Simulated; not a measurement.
**Magnetic state of EuGe2Ru2 from several starts**

Aim: find out whether EuGe2Ru2 carries moments, and which collinear order costs least.

Program: an electronic-structure code. Level of theory: PBEsol with U = 6 eV on Eu f; plane-wave spin-polarised DFT, collinear, default PAW files, self-consistent single point. Results are calculated unless marked as measured.

In doubt: couplings from runs with rigid moments are approximate, which bears on exchange couplings and what follows from them.

## (1) The starting structure

The structure is tetragonal, space group I4/mmm (No. 139). The conventional cell has a = 4.289 Å, b = 4.289 Å, c = 10.115 Å, α = 90.00°, β = 90.00°, γ = 90.00°. Nearest to Eu lie 8 Ru at 3.32 Å and 10 Ge at 3.33 to 3.67 Å. Nearest to Ge lie 4 Ru at 2.43 Å and 1 Ge at 2.77 Å and 5 Eu at 3.33 to 3.67 Å. Nearest to Ru lie 4 Ge at 2.43 Å and 4 Ru at 3.03 Å and 4 Eu at 3.32 Å. Farther neighbours are not listed.

As a file:

```cif
data_structure
_symmetry_space_group_name_H-M 'P 1'
_symmetry_Int_Tables_number 1
_cell_length_a 5.8972
_cell_length_b 5.8972
_cell_length_c 5.8972
_cell_angle_alpha 137.354
_cell_angle_beta 137.354
_cell_angle_gamma 61.893
_cell_volume 93.03
loop_
_atom_site_label
_atom_site_type_symbol
_atom_site_fract_x
_atom_site_fract_y
_atom_site_fract_z
_atom_site_occupancy
Eu1 Eu 0.00000 0.00000 0.00000 1
Ge2 Ge 0.63716 0.63716 0.00000 1
Ge3 Ge 0.36284 0.36284 0.00000 1
Ru4 Ru 0.25000 0.75000 0.50000 1
Ru5 Ru 0.75000 0.25000 0.50000 1
```

## (2) Order 1, typed as ferro +

The first start has every moment pointing the same way.

input.yaml reads:

```yaml
crystal:
  lattice:
    - [-2.1443587905, 2.1443587905, 5.0577433076]
    - [2.1443587905, -2.1443587905, 5.0577433076]
    - [2.1443587905, 2.1443587905, -5.0577433076]
  atoms:
    - { symbol: Eu, position: [0.0, 0.0, 0.0], spin: 7.0 }
    - { symbol: Ge, position: [0.63716466, 0.63716466, 0.0] }
    - { symbol: Ge, position: [0.36283534, 0.36283534, 0.0] }
    - { symbol: Ru, position: [0.25, 0.75, 0.5] }
    - { symbol: Ru, position: [0.75, 0.25, 0.5] }
magnetization:
  spin_polarized: true
kpoints:
  mp_grid: { grid: [14, 14, 14] }
hamiltonian:
  xc: pbesol
  hubbard:
    sites: [{ species: Eu, l: f, u_eff: 6.0 }]
    projectors: ortho-atomic
scf:
  occupations: { method: fermi_dirac, width: 0.1 }
  lower_state_search: "off"
checkpoint:
  write: ground.run
  compress: false
  write_wavefunctions: false
  write_every: 100000
```

Launch:

```bash
> dft run input.yaml --threads 4 --pin off --max-ram 8192MiB --backend cpu --events-out ev --progress --plain --runs-dir out
```

Numbers of over 12 decimals in the logs are rounded to 6 here.

Output:

```text
Engine: dft, aarch64-unknown-linux-gnu
Pseudopotentials: kind: paw
Pseudopotential: Eu, paw, valence charge 17, recommended cutoff 420 eV (normal), Eu.paw
Pseudopotential: Ge, paw, valence charge 14, recommended cutoff 420 eV (normal), Ge.paw
Pseudopotential: Ru, paw, valence charge 16, recommended cutoff 420 eV (normal), Ru.paw
Functional definition: PBEsol
  exchange = pbesol_x
  correlation = pbesol_c
Crystal: 5 atoms, lattice volume = 93.028 Å³
Basis set: ecut = 420 eV, 1793 PW (Γ)
Bands: 51, of which v1, the nominal top of the filled ones, is band 39 counted from 1 (38 counted from 0)
Symmetry: 16 space group operations
Space group: I4/mmm (ITA 139), of the structure as read, at distance tolerance 4.5e-5 Å
Magnetic group: BNS 139.531 (UNI 1191), of the structure as read, at distance tolerance 4.5e-5 Å
k-points: 244 of 2744
Non-local potential: Eu, projectors of the file, l = 0: 3, l = 1: 2, l = 2: 2, l = 3: 3
Non-local potential: Ge, projectors of the file, l = 0: 2, l = 1: 2, l = 2: 3, l = 3: 1
Non-local potential: Ru, projectors of the file, l = 0: 3, l = 1: 2, l = 2: 2, l = 3: 1
PAW form: soft (Blöchl's): semilocal exchange-correlation on the pseudo side does not see the compensation charge
PAW frozen core: Eu, regenerated for the run's functional, and the local potential with it (the file was generated under x = pbe(κ = 0.804, μ = 0.219515), c = pbe(β = 0.066725))
PAW frozen core: Ge, regenerated for the run's functional, and the local potential with it (the file was generated under x = pbe(κ = 0.804, μ = 0.219515), c = pbe(β = 0.066725))
PAW frozen core: Ru, regenerated for the run's functional, and the local potential with it (the file was generated under x = pbe(κ = 0.804, μ = 0.219515), c = pbe(β = 0.066725))
PAW one-centre angular grid: Eu, 590 points (default); XC on 64 Gauss nodes
PAW one-centre angular grid: Ge, 590 points (default); XC on 64 Gauss nodes
PAW one-centre angular grid: Ru, 590 points (default); XC on 64 Gauss nodes
Initial density: superposition of atomic densities (chi_scale 0.1, normalization cell)
Starting moments: Σ|m| = 7 μB on 1 of 5 sites
Initial wavefunctions: pseudopotential atomic-orbital guess
Functional: x = pbesol(κ = 0.804, μ = 0.123457), c = pbesol(β = 0.046)
SCF iter   1: F=—  HF=-28806.269099 eV  |F-HF|=—  |Δ(HF+E_count)|=         —  Δρ=2.16e-1 (↑2.16e-1 ↓1.65e-1)  dr2=1.01e1  dr2_m=2.95e1  M=7.364 μB ∫|m|=7.641 μB  β_m=1.00  ethr=3.10e-3  ⟨swp⟩=6.1  Hψ=83345  notcnv=0  defer=8
preconditioner: auto → Kerker (q_TF=auto, 2.644 Å⁻¹)  [metal: Δε(μ)=0.006 eV  Ē_g=15.755 eV  σ=0.100 eV  W_gap=0.02  n_scr=32 (ndim 8)  ℏωp=29.6 eV  f_vac=0.000  D(μ)=3.28/eV (n_scr^D=32)]
spin=Collinear: Kerker preconditioning applied to the charge; magnetization (m = ρ↑ − ρ↓) channel mixes plain (no charge-response kernel on spin).
SCF iter   2: F=—  HF=-28798.732812 eV  |F-HF|=—  |Δ(HF+E_count)|=    7.54e0  Δρ=4.14e-2 (↑4.14e-2 ↓2.30e-2)  dr2=1.70e0  dr2_m=5.34e-1  M=7.117 μB ∫|m|=7.401 μB  β_m=1.00  ethr=3.10e-3  ⟨swp⟩=3.0  Hψ=57036  notcnv=0  defer=2048
SCF iter   3: F=—  HF=-28801.231945 eV  |F-HF|=—  |Δ(HF+E_count)|=    2.50e0  Δρ=1.42e-2 (↑1.42e-2 ↓9.85e-3)  dr2=6.32e-1  dr2_m=1.80e-2  M=7.057 μB ∫|m|=7.288 μB  β_m=1.00  ethr=2.20e-3  ⟨swp⟩=3.9  Hψ=41270  notcnv=0  defer=2089
SCF iter   4: F=—  HF=-28803.203919 eV  |F-HF|=—  |Δ(HF+E_count)|=    1.97e0  Δρ=9.65e-3 (↑9.65e-3 ↓3.52e-3)  dr2=1.04e-1  dr2_m=2.07e-2  M=7.028 μB ∫|m|=7.235 μB  β_m=0.30  ethr=8.21e-4  ⟨swp⟩=3.3  Hψ=46957  notcnv=0  defer=1844
SCF iter   5: F=—  HF=-28805.420784 eV  |F-HF|=—  |Δ(HF+E_count)|=    2.22e0  Δρ=4.65e-3 (↑3.66e-3 ↓4.65e-3)  dr2=2.53e-2  dr2_m=9.69e-3  M=7.046 μB ∫|m|=7.246 μB  β_m=1.00  ethr=1.36e-4  ⟨swp⟩=2.3  Hψ=47670  notcnv=0  defer=1737
SCF iter   6: F=—  HF=-28806.144901 eV  |F-HF|=—  |Δ(HF+E_count)|=   7.24e-1  Δρ=4.74e-3 (↑4.74e-3 ↓2.25e-3)  dr2=1.84e-2  dr2_m=5.82e-3  M=7.034 μB ∫|m|=7.229 μB  β_m=0.30  ethr=3.28e-5  ⟨swp⟩=2.5  Hψ=48732  notcnv=0  defer=1728
SCF iter   7: F=—  HF=-28806.477226 eV  |F-HF|=—  |Δ(HF+E_count)|=   3.32e-1  Δρ=3.98e-3 (↑3.98e-3 ↓1.50e-3)  dr2=8.92e-3  dr2_m=5.74e-3  M=7.032 μB ∫|m|=7.226 μB  β_m=0.30  ethr=2.38e-5  ⟨swp⟩=2.3  Hψ=40857  notcnv=0  defer=1724
Mixer restart at iter 7: flushing history
spin-set hold released at iteration 7 (site moments contracting): the magnetisation degrees of freedom join the quasi-Newton model from the next iteration; the mixer history was flushed
SCF iter   8: F=—  HF=-28806.606538 eV  |F-HF|=—  |Δ(HF+E_count)|=   1.29e-1  Δρ=1.50e-3 (↑1.40e-3 ↓1.50e-3)  dr2=7.14e-4  dr2_m=1.58e-3  M=7.042 μB ∫|m|=7.234 μB  β_m=0.65  ethr=1.16e-5  ⟨swp⟩=2.1  Hψ=37834  notcnv=0  defer=1720
SCF iter   9: F=—  HF=-28806.750554 eV  |F-HF|=—  |Δ(HF+E_count)|=   1.44e-1  Δρ=7.22e-3 (↑7.22e-3 ↓1.04e-3)  dr2=4.29e-2  dr2_m=1.26e-2  M=7.019 μB ∫|m|=7.209 μB  β_m=0.48  ethr=9.28e-7  ⟨swp⟩=3.1  Hψ=64560  notcnv=0  defer=1714
SCF iter  10: F=—  HF=-28806.736920 eV  |F-HF|=—  |Δ(HF+E_count)|=   1.36e-2  Δρ=5.70e-4 (↑4.82e-4 ↓5.70e-4)  dr2=8.36e-5  dr2_m=2.26e-4  M=7.044 μB ∫|m|=7.233 μB  β_m=0.71  ethr=9.28e-7  ⟨swp⟩=3.0  Hψ=49470  notcnv=0  defer=1714
SCF iter  11: F=—  HF=-28806.737079 eV  |F-HF|=—  |Δ(HF+E_count)|=   1.59e-4  Δρ=2.16e-4 (↑2.16e-4 ↓1.90e-4)  dr2=4.42e-5  dr2_m=3.12e-5  M=7.045 μB ∫|m|=7.234 μB  β_m=0.85  ethr=1.09e-7  ⟨swp⟩=2.3  Hψ=39934  notcnv=0  defer=1711
SCF iter  12: F=—  HF=-28806.737086 eV  |F-HF|=—  |Δ(HF+E_count)|=   7.18e-6  Δρ=5.32e-5 (↑5.32e-5 ↓3.64e-5)  dr2=8.42e-6  dr2_m=3.06e-7  M=7.045 μB ∫|m|=7.235 μB  β_m=0.84  ethr=5.74e-8  ⟨swp⟩=2.0  Hψ=38398  notcnv=0  defer=1711
SCF iter  13: F=—  HF=-28806.737085 eV  |F-HF|=—  |Δ(HF+E_count)|=   1.17e-6  Δρ=2.29e-5 (↑2.16e-5 ↓2.29e-5)  dr2=4.88e-6  dr2_m=1.23e-8  M=7.045 μB ∫|m|=7.235 μB  β_m=0.92  ethr=1.09e-8  ⟨swp⟩=2.0  Hψ=40578  notcnv=0  defer=1711
SCF iter  14: F=—  HF=-28806.737085 eV  |F-HF|=—  |Δ(HF+E_count)|=   6.52e-7  Δρ=5.09e-6 (↑4.39e-6 ↓5.09e-6)  dr2=1.10e-7  dr2_m=2.55e-9  M=7.046 μB ∫|m|=7.235 μB  β_m=0.77  ethr=6.33e-9  ⟨swp⟩=2.0  Hψ=29963  notcnv=0  defer=1711
SCF iter  15: F=-28806.737085 eV  HF=-28806.737085 eV  |F-HF|=1.65e-8  |Δ(HF+E_count)|=   5.67e-8  Δρ=6.45e-6 (↑6.45e-6 ↓2.16e-6)  dr2=3.54e-8  dr2_m=9.37e-9  M=7.046 μB ∫|m|=7.235 μB  ethr=1.30e-10  ⟨swp⟩=11.8  Hψ=95149  notcnv=0
SCF 1 converged in 15 iterations: F = -28806.737085 eV  dr2 = 3.54e-8
  greatest PAW one-centre occupation: 1.000 electrons in one spin orbital (limit 2), on the Eu atom at site 0 (counted from 0), in its partial waves of l = 0
SCF converged after 15 iterations
Magnetization: 7.0456 μB (42.0228 up, 34.9772 down)
Absolute magnetization: 7.2350 μB (∫|ρ↑−ρ↓|, with the PAW one-centre terms)
Spin contamination: 0.1237 ħ² per cell (⟨S²⟩ above its minimum at these occupations)
Per-site moments (μB) at R_I (Å): [(6.917276, 1.367701), (-0.00280212, 1.002047), (-0.00280212, 1.002047), (-0.035051, 1.002047), (-0.035051, 1.002047)]
Free energy (F): -28806.737085 eV
Harris-Foulkes:  -28806.737085 eV  (|F-HF|=1.65e-8)
Internal energy: -28806.651980 eV  (E = F + TS)
E sigma→0 (E₀):  -28806.694532 eV
Entropy (-TS):   -0.085105 eV (-17.021 meV/atom)
Fermi energy:    14.839687 eV
--- Per-component energies (eV) ---
  E_band       = -400.374330
  E_kinetic    = 1611.193327
  E_local      = -9534.952661  (includes V_loc(G=0)·N_el)
  E_nonlocal   = 2017.265845
  E_hartree    = 3821.082926
  E_xc         = -706.517758
  E_vxc        = -811.506678  (∫ρ·V_xc dr)
  E_hubbard    = 0.274665  (on-site DFT+U / exact-exchange correction)
  E_vhub       = -20.241117  (the Hubbard potential's part of the band-sum identity)
  E_paw        = -17050.804493  (= ΣΔE_a)
  E_vpaw       = -1304.289795  (= ΣTr[D̂ρ^β])
  E_aug_tail   = 0.000304  (compensation charges beyond the density's cutoff)
  E_ewald      = -8967.123431
  E_core_change = 2.929296  (= ΣΔE_core)
  E_smearing   = -0.085105  (= −TS)
  E_closure    = 0.000000  (closes the sum)
  Σ components = -28806.737085   (vs F -28806.737085, Δ=0.00e0)
Occupation matrices written to <dir>
```

Wall time 45 s (4 threads of Arm Neoverse V2, shared host); peak memory 1.9 GiB; 2.8 min of CPU time.

The column dr2 measures how far the density is from self-consistency, as an energy; F and HF (Harris–Foulkes) agree once it is small.

Site moment by atom:

| atom | site moment (μB) |
| --- | --- |
| Eu1 | 6.92 |
| Ge2 | 0.00 |
| Ge3 | 0.00 |
| Ru4 | -0.04 |
| Ru5 | -0.04 |

The run ends ferromagnetic, with moments up to 6.92 μB.

## (3) Run 2 (antiferro q=(0,0,1/2) +−)

Wavevectors q are in fractions of the reciprocal vectors of the first cell as typed.

Opposed moments come next; the k mesh has the same density, so that energies compare.

This order needs a doubled cell of 10 atoms.

input.yaml, the sections that differ from step 2:

```yaml
crystal:
  lattice:
    - [-2.1443587905, 2.1443587905, 5.0577433076]
    - [2.1443587905, -2.1443587905, 5.0577433076]
    - [4.288717581, 4.288717581, -10.1154866152]
  atoms:
    - { symbol: Eu, position: [0.0, 0.0, 0.0], spin: 7.0 }
    - { symbol: Eu, position: [0.0, 0.0, 0.5], spin: -7.0 }
    - { symbol: Ge, position: [0.63716466, 0.63716466, 0.0] }
    - { symbol: Ge, position: [0.63716466, 0.63716466, 0.5] }
    - { symbol: Ge, position: [0.36283534, 0.36283534, 0.0] }
    - { symbol: Ge, position: [0.36283534, 0.36283534, 0.5] }
    - { symbol: Ru, position: [0.25, 0.75, 0.25] }
    - { symbol: Ru, position: [0.25, 0.75, 0.75] }
    - { symbol: Ru, position: [0.75, 0.25, 0.25] }
    - { symbol: Ru, position: [0.75, 0.25, 0.75] }
kpoints:
  mp_grid: { grid: [14, 14, 7] }
# magnetization, hamiltonian, scf, checkpoint: as in step 2
```

Output:

```text
[...]
Crystal: 10 atoms, lattice volume = 186.055 Å³
Basis set: ecut = 420 eV, 3631 PW (Γ)
Bands: 101, of which v1, the nominal top of the filled ones, is band 77 counted from 1 (76 counted from 0)
Symmetry: 8 space group operations
[...]
k-points: 228 of 1372
[...]
Starting moments: Σ|m| = 14 μB on 2 of 10 sites
Starting magnetic order: antiferromagnet; a translation exchanges its spin sublattices: spin-degenerate at every k-point
[...]
SCF iter   1: F=—  HF=-57612.583388 eV  |F-HF|=—  |Δ(HF+E_count)|=         —  Δρ=1.92e-1 (↑1.92e-1 ↓1.92e-1)  dr2=2.02e1  dr2_m=5.91e1  M=0.000 μB ∫|m|=14.948 μB  β_m=1.00  ethr=3.10e-3  ⟨swp⟩=5.3  Hψ=75417  notcnv=0  defer=1006
[...]
SCF iter  15: F=-57613.461277 eV  HF=-57613.461277 eV  |F-HF|=2.43e-8  |Δ(HF+E_count)|=   4.69e-8  Δρ=4.16e-6 (↑4.16e-6 ↓4.16e-6)  dr2=5.37e-8  dr2_m=1.29e-8  M=0.000 μB ∫|m|=14.251 μB  ethr=6.49e-11  ⟨swp⟩=13.7  Hψ=103738  notcnv=0
SCF 1 converged in 15 iterations: F = -57613.461277 eV  dr2 = 5.37e-8
[...]
SCF converged after 15 iterations
Magnetization: 0.0000 μB (77.0000 up, 77.0000 down)
Absolute magnetization: 14.2541 μB (∫|ρ↑−ρ↓|, with the PAW one-centre terms)
[...]
Per-site moments (μB) at R_I (Å): [(6.906403, 1.367701), (-6.906403, 1.367701), (-0.00253717, 1.002047), (0.00253717, 1.002047), (-0.00253717, 1.002047), (0.00253717, 1.002047), (2.6093842556903786e-17, 1.002047), (-1.6827412956143822e-16, 1.002047), (-1.1519882671080205e-16, 1.002047), (-6.961547072162606e-17, 1.002047)]
Free energy (F): -57613.461277 eV
[...]
Internal energy: -57613.290600 eV  (E = F + TS)
E sigma→0 (E₀):  -57613.375938 eV
Entropy (-TS):   -0.170677 eV (-17.068 meV/atom)
Fermi energy:    14.840906 eV
[...]
Occupation matrices written to <dir>
```

Elapsed: 89 s, on 4 threads; peak memory 5.7 GiB; 5.9 min of CPU time.

Site moment by atom:

| atom | site moment (μB) |
| --- | --- |
| Eu1 | 6.91 |
| Eu2 | -6.91 |
| Ge3 | 0.00 |
| Ge4 | 0.00 |
| Ge5 | 0.00 |
| Ge6 | 0.00 |
| Ru7 | 0.00 |
| Ru8 | 0.00 |
| Ru9 | 0.00 |
| Ru10 | 0.00 |

The run ends antiferromagnetic, with moments up to 6.91 μB, 1.29 meV an atom above the first run in free energy.

## (4) Order 3, typed as antiferro q=(1/2,1/2,1/2) +−

A self-consistent run from these starting moments shows which magnetic state they lead to.

The cell is doubled to 10 atoms to hold this order.

This run holds the same structure in another cell (a 5.897 → 11.794 Å, b 5.897 → 10.115 Å, c 11.794 → 4.289 Å, α 137.4 → 90.0°, β 137.4 → 68.7°, γ 61.9 → 30.9°).

input.yaml, the sections that differ from step 3:

```yaml
crystal:
  lattice:
    - [-4.288717581, 4.288717581, 10.1154866152]
    - [0.0, 0.0, 10.1154866152]
    - [0.0, 4.288717581, 0.0]
  atoms:
    - { symbol: Eu, position: [0.0, 0.0, 0.0], spin: 7.0 }
    - { symbol: Eu, position: [0.5, 0.0, 0.0], spin: -7.0 }
    - { symbol: Ge, position: [0.0, 0.63716466, 0.0] }
    - { symbol: Ge, position: [0.5, 0.63716466, 0.0] }
    - { symbol: Ge, position: [0.0, 0.36283534, 0.0] }
    - { symbol: Ge, position: [0.5, 0.36283534, 0.0] }
    - { symbol: Ru, position: [0.5, 0.75, 0.5] }
    - { symbol: Ru, position: [0.0, 0.75, 0.5] }
    - { symbol: Ru, position: [0.0, 0.25, 0.5] }
    - { symbol: Ru, position: [0.5, 0.25, 0.5] }
kpoints:
  mp_grid: { grid: [7, 14, 14] }
# magnetization, hamiltonian, scf, checkpoint: as in step 3
```

Output:

```text
[...]
Free energy (F): -57613.455328 eV
[...]
Internal energy: -57613.284685 eV  (E = F + TS)
E sigma→0 (E₀):  -57613.370007 eV
Entropy (-TS):   -0.170644 eV (-17.064 meV/atom)
Fermi energy:    14.840873 eV
[...]
Occupation matrices written to <dir>
[key lines of the parts left out:]
SCF converged after 15 iterations
Magnetization: 0.0000 μB (77.0000 up, 77.0000 down)
```

Run time: 76 s. Hardware: 4 threads; peak memory 3.8 GiB.

Site moment by atom:

| atom | site moment (μB) |
| --- | --- |
| Eu1 | 6.90 |
| Eu2 | -6.90 |
| Ge3 | 0.01 |
| Ge4 | -0.01 |
| Ge5 | 0.01 |
| Ge6 | -0.01 |
| Ru7 | 0.00 |
| Ru8 | 0.00 |
| Ru9 | 0.00 |
| Ru10 | 0.00 |

The run ends antiferromagnetic, with moments up to 6.90 μB, 1.88 meV an atom above the first run in free energy.

## (5) Order 4, typed as antiferro q=(0,1/2,0) +−

A self-consistent run from these starting moments shows which magnetic state they lead to.

The cell is doubled to 10 atoms to hold this order.

This run holds the same structure in another cell (a 11.794 → 5.897 Å, b 10.115 → 11.794 Å, c 4.289 → 5.897 Å, α 90.0 → 137.4°, β 68.7 → 137.4°, γ 30.9 → 61.9°).

input.yaml, the sections that differ from step 4:

```yaml
crystal:
  lattice:
    - [-2.1443587905, 2.1443587905, 5.0577433076]
    - [4.288717581, -4.288717581, 10.1154866152]
    - [2.1443587905, 2.1443587905, -5.0577433076]
  atoms:
    - { symbol: Eu, position: [0.0, 0.0, 0.0], spin: 7.0 }
    - { symbol: Eu, position: [0.0, 0.5, 0.0], spin: -7.0 }
    - { symbol: Ge, position: [0.63716466, 0.31858233, 0.0] }
    - { symbol: Ge, position: [0.63716466, 0.81858233, 0.0] }
    - { symbol: Ge, position: [0.36283534, 0.18141767, 0.0] }
    - { symbol: Ge, position: [0.36283534, 0.68141767, 0.0] }
    - { symbol: Ru, position: [0.25, 0.375, 0.5] }
    - { symbol: Ru, position: [0.25, 0.875, 0.5] }
    - { symbol: Ru, position: [0.75, 0.125, 0.5] }
    - { symbol: Ru, position: [0.75, 0.625, 0.5] }
kpoints:
  mp_grid: { grid: [14, 7, 14] }
# magnetization, hamiltonian, scf, checkpoint: as in step 4
```

Output:

```text
[...]
Crystal: 10 atoms, lattice volume = 186.055 Å³
Basis set: ecut = 420 eV, 3621 PW (Γ)
Bands: 101, of which v1, the nominal top of the filled ones, is band 77 counted from 1 (76 counted from 0)
Symmetry: 4 space group operations
[...]
k-points: 372 of 1372
[...]
Starting moments: Σ|m| = 14 μB on 2 of 10 sites
[...]
Free energy (F): -57613.460732 eV
[...]
Internal energy: -57613.289178 eV  (E = F + TS)
E sigma→0 (E₀):  -57613.374955 eV
Entropy (-TS):   -0.171553 eV (-17.155 meV/atom)
Fermi energy:    14.840210 eV
[...]
Occupation matrices written to <dir>
[key lines of the parts left out:]
SCF converged after 15 iterations
Magnetization: 0.0000 μB (77.0000 up, 77.0000 down)
```

It took 3.6 min on 4 threads; peak memory 7.4 GiB.

The run ends antiferromagnetic, with moments up to 6.90 μB, 1.34 meV an atom above the first run in free energy.

## (6) Ranking

Lowest of the starts tried; no proof of the ground state. Ranking, by row:

| typed order | final state | order kept | energy over the lowest (meV an atom) | energy (meV a magnetic atom) | largest moment (μB) | net moment (μB a cell) | atoms |
| --- | --- | --- | --- | --- | --- | --- | --- |
| ferro + | ferromagnetic | yes | 0 | 0 | 6.917 | 7.046 | 5 |
| antiferro q=(0,0,1/2) +- | antiferromagnetic | yes | 1.289 | 6.446 | 6.906 | 0 | 10 |
| antiferro q=(0,1/2,0) +- | antiferromagnetic | yes | 1.344 | 6.719 | 6.904 | 0 | 10 |
| antiferro q=(1/2,1/2,1/2) +- | antiferromagnetic | yes | 1.884 | 9.42 | 6.903 | 0 | 10 |

## (7) Check by the couplings

Couplings from a run on the lowest state (rigid moments), the nearest shells, then any above a tenth of the largest J:

| pair | distance (Å) | mean J (meV) | range within the shell (meV) |
| --- | --- | --- | --- |
| Eu–Eu | 4.29 | 0.123 | 0 |
| Eu–Eu | 5.90 | 0.309 | 0 |
| Eu–Eu | 6.07 | 0.0695 | 0 |
| Eu–Eu | 8.46 | 0.0584 | 0 |
| Eu–Eu | 8.58 | 0.0354 | 0 |
| Eu–Eu | 9.59 | 0.00191 | 0 |
| Eu–Eu | 10.12 | -0.0158 | 0 |
| Eu–Eu | 10.41 | 0.0199 | 0 |

With E = −Σ J e·e over ordered pairs, summed pair by pair out to 10.99 Å, the orders cost (meV a magnetic atom):

| typed order | self-consistent | from the couplings |
| --- | --- | --- |
| ferro + | 0.0 | 0.0 |
| antiferro q=(0,0,1/2) +- | 6.4 | 4.8 |
| antiferro q=(0,1/2,0) +- | 6.7 | 4.7 |
| antiferro q=(1/2,1/2,1/2) +- | 9.4 | 7.1 |

## (8) What came out

* lowest state found: ferromagnetic (typed ferro +)
* largest site moment in that state: 6.92 μB
* net moment a cell in that state: 7.05 μB
* next state: antiferromagnetic, 6.45 meV a magnetic atom higher

Of the runs that finished, the ferromagnetic state from the start «ferro +» lies lowest, with moments up to 6.92 μB, 6.4 meV a magnetic atom below the next, an antiferromagnetic state. The moments on Eu change by no more than 1 % between the orders, so they keep their size. The couplings rank the orders otherwise than the self-consistent runs; why was not tested.

To bear in mind: Only free energies at a smearing of 0.1 eV are compared; with states at the Fermi level the differences shift at zero width. Only 4 distinct collinear end states were compared; further patterns, canted and longer-period orders are not in the ranking. The cell is a computed entry of a database, at its computed volume; whether it is the phase that this substance takes at low temperature was not checked, so the results belong to this structure alone. The program's own search for lower states was off in the run that this rests on. The 4f shell is half filled, so it carries no orbital moment to first order.

[Logs and program files are shortened in this print: banners, set-up blocks, solver, clock and traceback lines can be left out without a mark of their own.]

[Logs are printed without paths, hosts, clocks, repeated set-up lines and the standing remarks that a program may print on its own settings, such as how far it seeks lower states.]

[Hosts, paths, dates, database ids (printed as entryN), source tags and the programs' standing remarks are cut or masked in the printed files.]

[Where a cell is said to come from a database of computed structures, the database is the Materials Project.]
